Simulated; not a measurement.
# ZnO (P6_3mc): V_Zn, q = −2, part 2 of 2

One charge state (−2) of a vacancy in ZnO (P6_3mc), run in a cell of 72 host atoms with 1 Zn taken out.

Plane-wave PAW DFT, r2SCAN; relaxation and single points of a defect supercell at fixed charge in a uniform background.

So far: Starting point; Relaxing the atoms, r2SCAN.

### 3. Single point on the relaxed structure

Level of this step: plane-wave PAW DFT, r2SCAN; single point of a charged defect supercell on the structure relaxed with r2SCAN; PAW set soft_1.

The relaxed structure is kept and the sampling changed to a 2×2×2 shifted mesh. This run also reports how far each state near the gap is spread.

The sampling is now a 2×2×2 shifted mesh.

The input, qm2.point/input.yaml:

```yaml
crystal:
  checkpoint: "../qm2.relax.run"
  host: checkpoint
total_charge: -2
basis:
  ecutwfc: 500
  xc_grid: 2
hamiltonian:
  xc: r2scan
  pseudopotentials: { kind: paw, paw: { folder: soft_1 } }
kpoints:
  mp_grid: { grid: [2, 2, 2], shift: [0.5, 0.5, 0.5] }
scf:
  occupations: { method: fermi_dirac, width: 0.01 }
  max_iter: 60
output:
  forces: true
  eigenvalues: true
  charged_corrections:
    epsilon: [5.3, 5.3, 5.34]
    static_epsilon: [10.07, 10.07, 10.93]
    defect_position: [0.444444, 0.555556, 0.500209]
  eigenstates: { localisation: true }
  populations: true
checkpoint:
  read: "../qm2.relax.run"
  write: "../qm2.point.run"
  compress: false
  write_wavefunctions: false
  write_every: 100000
```

Command:

```
> dft run input.yaml --threads 4 --pin off --max-ram 15073MiB --backend cpu --events-out ev --progress --plain --runs-dir out
```

Numbers of over 12 decimals in the logs are rounded to 6 here.

Log:

```text
[...]
crystal.checkpoint: the structure is that of <dir>, a `relax` run, at its step 6: its result, under r2scan at a charge of -2 e; 71 atoms read, 0 with a starting moment; crystal.structure_sha256 for this input is
[...]
Crystal: 71 atoms, lattice volume = 850.248 Å³
Basis set: ecut = 500 eV, 21561 PW (Γ), exchange–correlation on 144×144×160 points (8 copies of the dense FFT grid, shifted against one another)
Bands: 390, of which v1, the nominal top of the filled ones, is band 319 counted from 1 (318 counted from 0)
Symmetry: 1 space group operations
[...]
k-points: 4 of 8 (time reversal used)
[...]
Stability of the state it starts from, as read at its close in the unpolarized treatment: not read negative (Ritz values of 1 − χ₀K, real part plus size of imaginary part, from 0.95 to 1.1, by its mixing steps under no symmetry)
[...]
SCF iter   8: F=-136872.426567 eV  HF=-136872.426567 eV  |F-HF|=1.05e-9  |Δ(HF+E_count)|=   2.01e-8  Δρ=6.37e-7  dr2=8.15e-9  dr2_τ=1.44e-10  ethr=1.57e-11  ⟨swp⟩=4.0  Hψ=4420  notcnv=0
SCF 1 converged in 8 iterations: F = -136872.426567 eV  dr2 = 8.15e-9
[...]
SCF converged after 8 iterations
Free energy (F): -136872.426567 eV
[...]
Internal energy: -136872.426567 eV  (E = F + TS)
E sigma→0 (E₀):  -136872.426567 eV
Fermi energy:    7.811363 eV
[...]
--- Forces (eV/Å), atoms counted from 1 ---
  atom   1  Zn    -0.00902565     0.00808058     0.00127832
  atom   2  Zn     0.00795144    -0.01107838     0.00669314
  [... 6 atoms left out ...]
  atom   9  Zn    -0.01453593     0.00999134     0.00492251
  [... 1 atom left out ...]
  atom  11  O     -0.00244221    -0.01091698    -0.00283920
  [... 1 atom left out ...]
  atom  13  Zn    -0.00712498     0.00558292     0.00345877
  [... 19 atoms left out ...]
  atom  33  Zn    -0.01041953     0.01103590     0.00933933
  [... 1 atom left out ...]
  atom  35  O      0.01431316    -0.00863676    -0.01336581
  [... 1 atom left out ...]
  atom  37  Zn    -0.00415387     0.00610187     0.01142794
  [... 1 atom left out ...]
  atom  39  O     -0.00739519     0.00327747     0.02366884
  atom  40  Zn    -0.01145881     0.01425559     0.00211245
  [... 1 atom left out ...]
  atom  42  O      0.00830335     0.00677932    -0.00054207
  [... 1 atom left out ...]
  atom  44  Zn    -0.00472187     0.00801838     0.00522521
  [... 27 atoms left out ...]
  max |Σ_I F_I| component: 5.46e-3 eV/Å
[...]
F Makov-Payne    = n/a  (the rows are of the electrons' constant alone; dft place-levels tells what screens the charge)
[...]
--- Band table (eV) ---
[...]
[... further k-points left out ...]
--- Löwdin populations: 71 sites ---
  site symbol       q [e]
     0     Zn     10.5269
     1     Zn     10.5240
  [... 6 atoms left out ...]
     8     Zn     10.5243
  [... 1 atom left out ...]
    10      O      7.3174
  [... 1 atom left out ...]
    12     Zn     10.5167
  [... 19 atoms left out ...]
    32     Zn     10.5244
  [... 1 atom left out ...]
    34      O      7.3166
  [... 1 atom left out ...]
    36     Zn     10.5167
  [... 1 atom left out ...]
    38      O      7.3237
    39     Zn     10.5243
  [... 1 atom left out ...]
    41      O      7.3176
  [... 1 atom left out ...]
    43     Zn     10.5167
  [... 27 atoms left out ...]
  spilling = 0.009375 (of n_electrons = 638.000000)
```

The job ended after 2.4 min (4 threads of Arm Neoverse V2, shared host; peak memory 7.2 GiB; 9.5 min of CPU time).

Under r2SCAN at a 2×2×2 shifted mesh the largest force component on this structure is 0.02 eV/Å.

States next to the filling edge at the first k-point, on the run's own zero (eigenstates.tsv). The participation number counts the atoms that a state is spread over, of 71; bands count from 0.

```tsv
spin	band	energy (eV)	occupation	participation	largest share on	share
both	313	6.317	2.00	17.9	O39	0.19
both	314	6.370	2.00	21.0	O42	0.15
both	315	6.451	2.00	27.7	O11	0.11
both	316	6.522	2.00	15.6	O11	0.18
both	317	6.652	2.00	10.5	O42	0.22
both	318	6.854	2.00	8.2	O35	0.27
both	319	9.308	0.00	69.1	O7	0.02
both	320	10.126	0.00	58.1	O62	0.03
both	321	10.261	0.00	58.2	Zn34	0.03
both	322	10.478	0.00	66.8	O24	0.02
both	323	11.055	0.00	56.2	O58	0.03
```

Under r2SCAN at the first k-point of a 2×2×2 shifted mesh, the highest filled state is spread over 8 of 71 atoms, and the lowest empty one, 2.45 eV above it, is spread over 69 of 71 atoms.

Valence electrons by atom (Löwdin), nearest atoms first, with the excess over far atoms of the same element, which can also hold differences between inequivalent host sites (the log counts sites from 0):

```tsv
atom	distance from the centre (Å)	electrons	excess
O35	2.12	7.317	-0.011
O42	2.12	7.318	-0.010
O11	2.13	7.317	-0.010
O39	2.27	7.324	-0.004
Zn40	3.14	10.524	-0.001
Zn9	3.15	10.524	-0.001
Zn44	3.15	10.517	-0.008
Zn33	3.16	10.524	-0.001
```

From the caveats of place-levels on the r2SCAN run of this state at a 2×2×2 shifted mesh, each cut to its opening words:

- charge −2: it parts from the run at its places by a charge that spreads by about 2.5 Å along one vector (1.5 Å or more is wide), by its potential at epsilon [5.3, 5.3, [...]
- charge −2: its alignment with the host at atomic sites is doubtful: the mean over the far sites moves by +0.0549 eV from their farther parts to their nearer, more than [...]

### 4. Results

```json
{
  "charge": "−2",
  "total moment": "none, the run has no spin polarisation",
  "energy gained in the first finished relaxation of this state as set up": "2.20 eV, from the randomly displaced start",
  "largest displacement from the ideal sites": "0.29 Å",
  "atoms nearest to the centre": "O 2.12, O 2.12, O 2.13, O 2.27, Zn 3.14, Zn 3.15, Zn 3.15, Zn 3.16, Zn 3.16, Zn 3.16, Zn 3.18, Zn 3.18, Zn 3.18, Zn 3.19 Å",
  "highest filled state at the first k-point": "spread over 8 of 71 atoms",
  "lowest empty state at the first k-point": "2.45 eV above it, spread over 69 of 71 atoms"
}
```

At charge −2 the cell relaxes by 2.20 eV from its start (a figure that depends in part on that start) in its first finished relaxation; after the last one (r2SCAN) atoms stand up to 0.29 Å from the ideal sites; at the first k-point the highest filled state is spread over 8 of 71 atoms and the lowest empty one lies 2.45 eV above it. place-levels (r2SCAN) holds charge −2 at 0 μB, and puts (−1/−2) at 0.67 eV above the valence top, with a gap of 1.23 eV. The energy fell by 2.199 eV from the randomly displaced start; against the sites as typed, O39 ends farthest off, by 0.29 Å, once the mean shift is taken out. Against a neutral run at the same places, place-levels reads the difference in charge as wide (2.47 Å where it is widest against the cell, wide from 1.46 Å); the carrier so read can be that of either run. Keep in mind: r2SCAN makes the gap too small and tends to spread out bound carriers.

[Logs are printed without paths, hosts, clocks, repeated set-up lines and the standing remarks that a program may print on its own settings, such as how far it seeks lower states.]

[Hosts, paths, dates, database ids (printed as entryN), source tags and the programs' standing remarks are cut or masked in the printed files.]

[A defect's name tells the site on which it was built; relaxed atoms can leave that site.]

[For some hosts the program warned that the k-mesh of the response run may be too coarse for force constants and the static dielectric constant; such warnings are not shown here.]
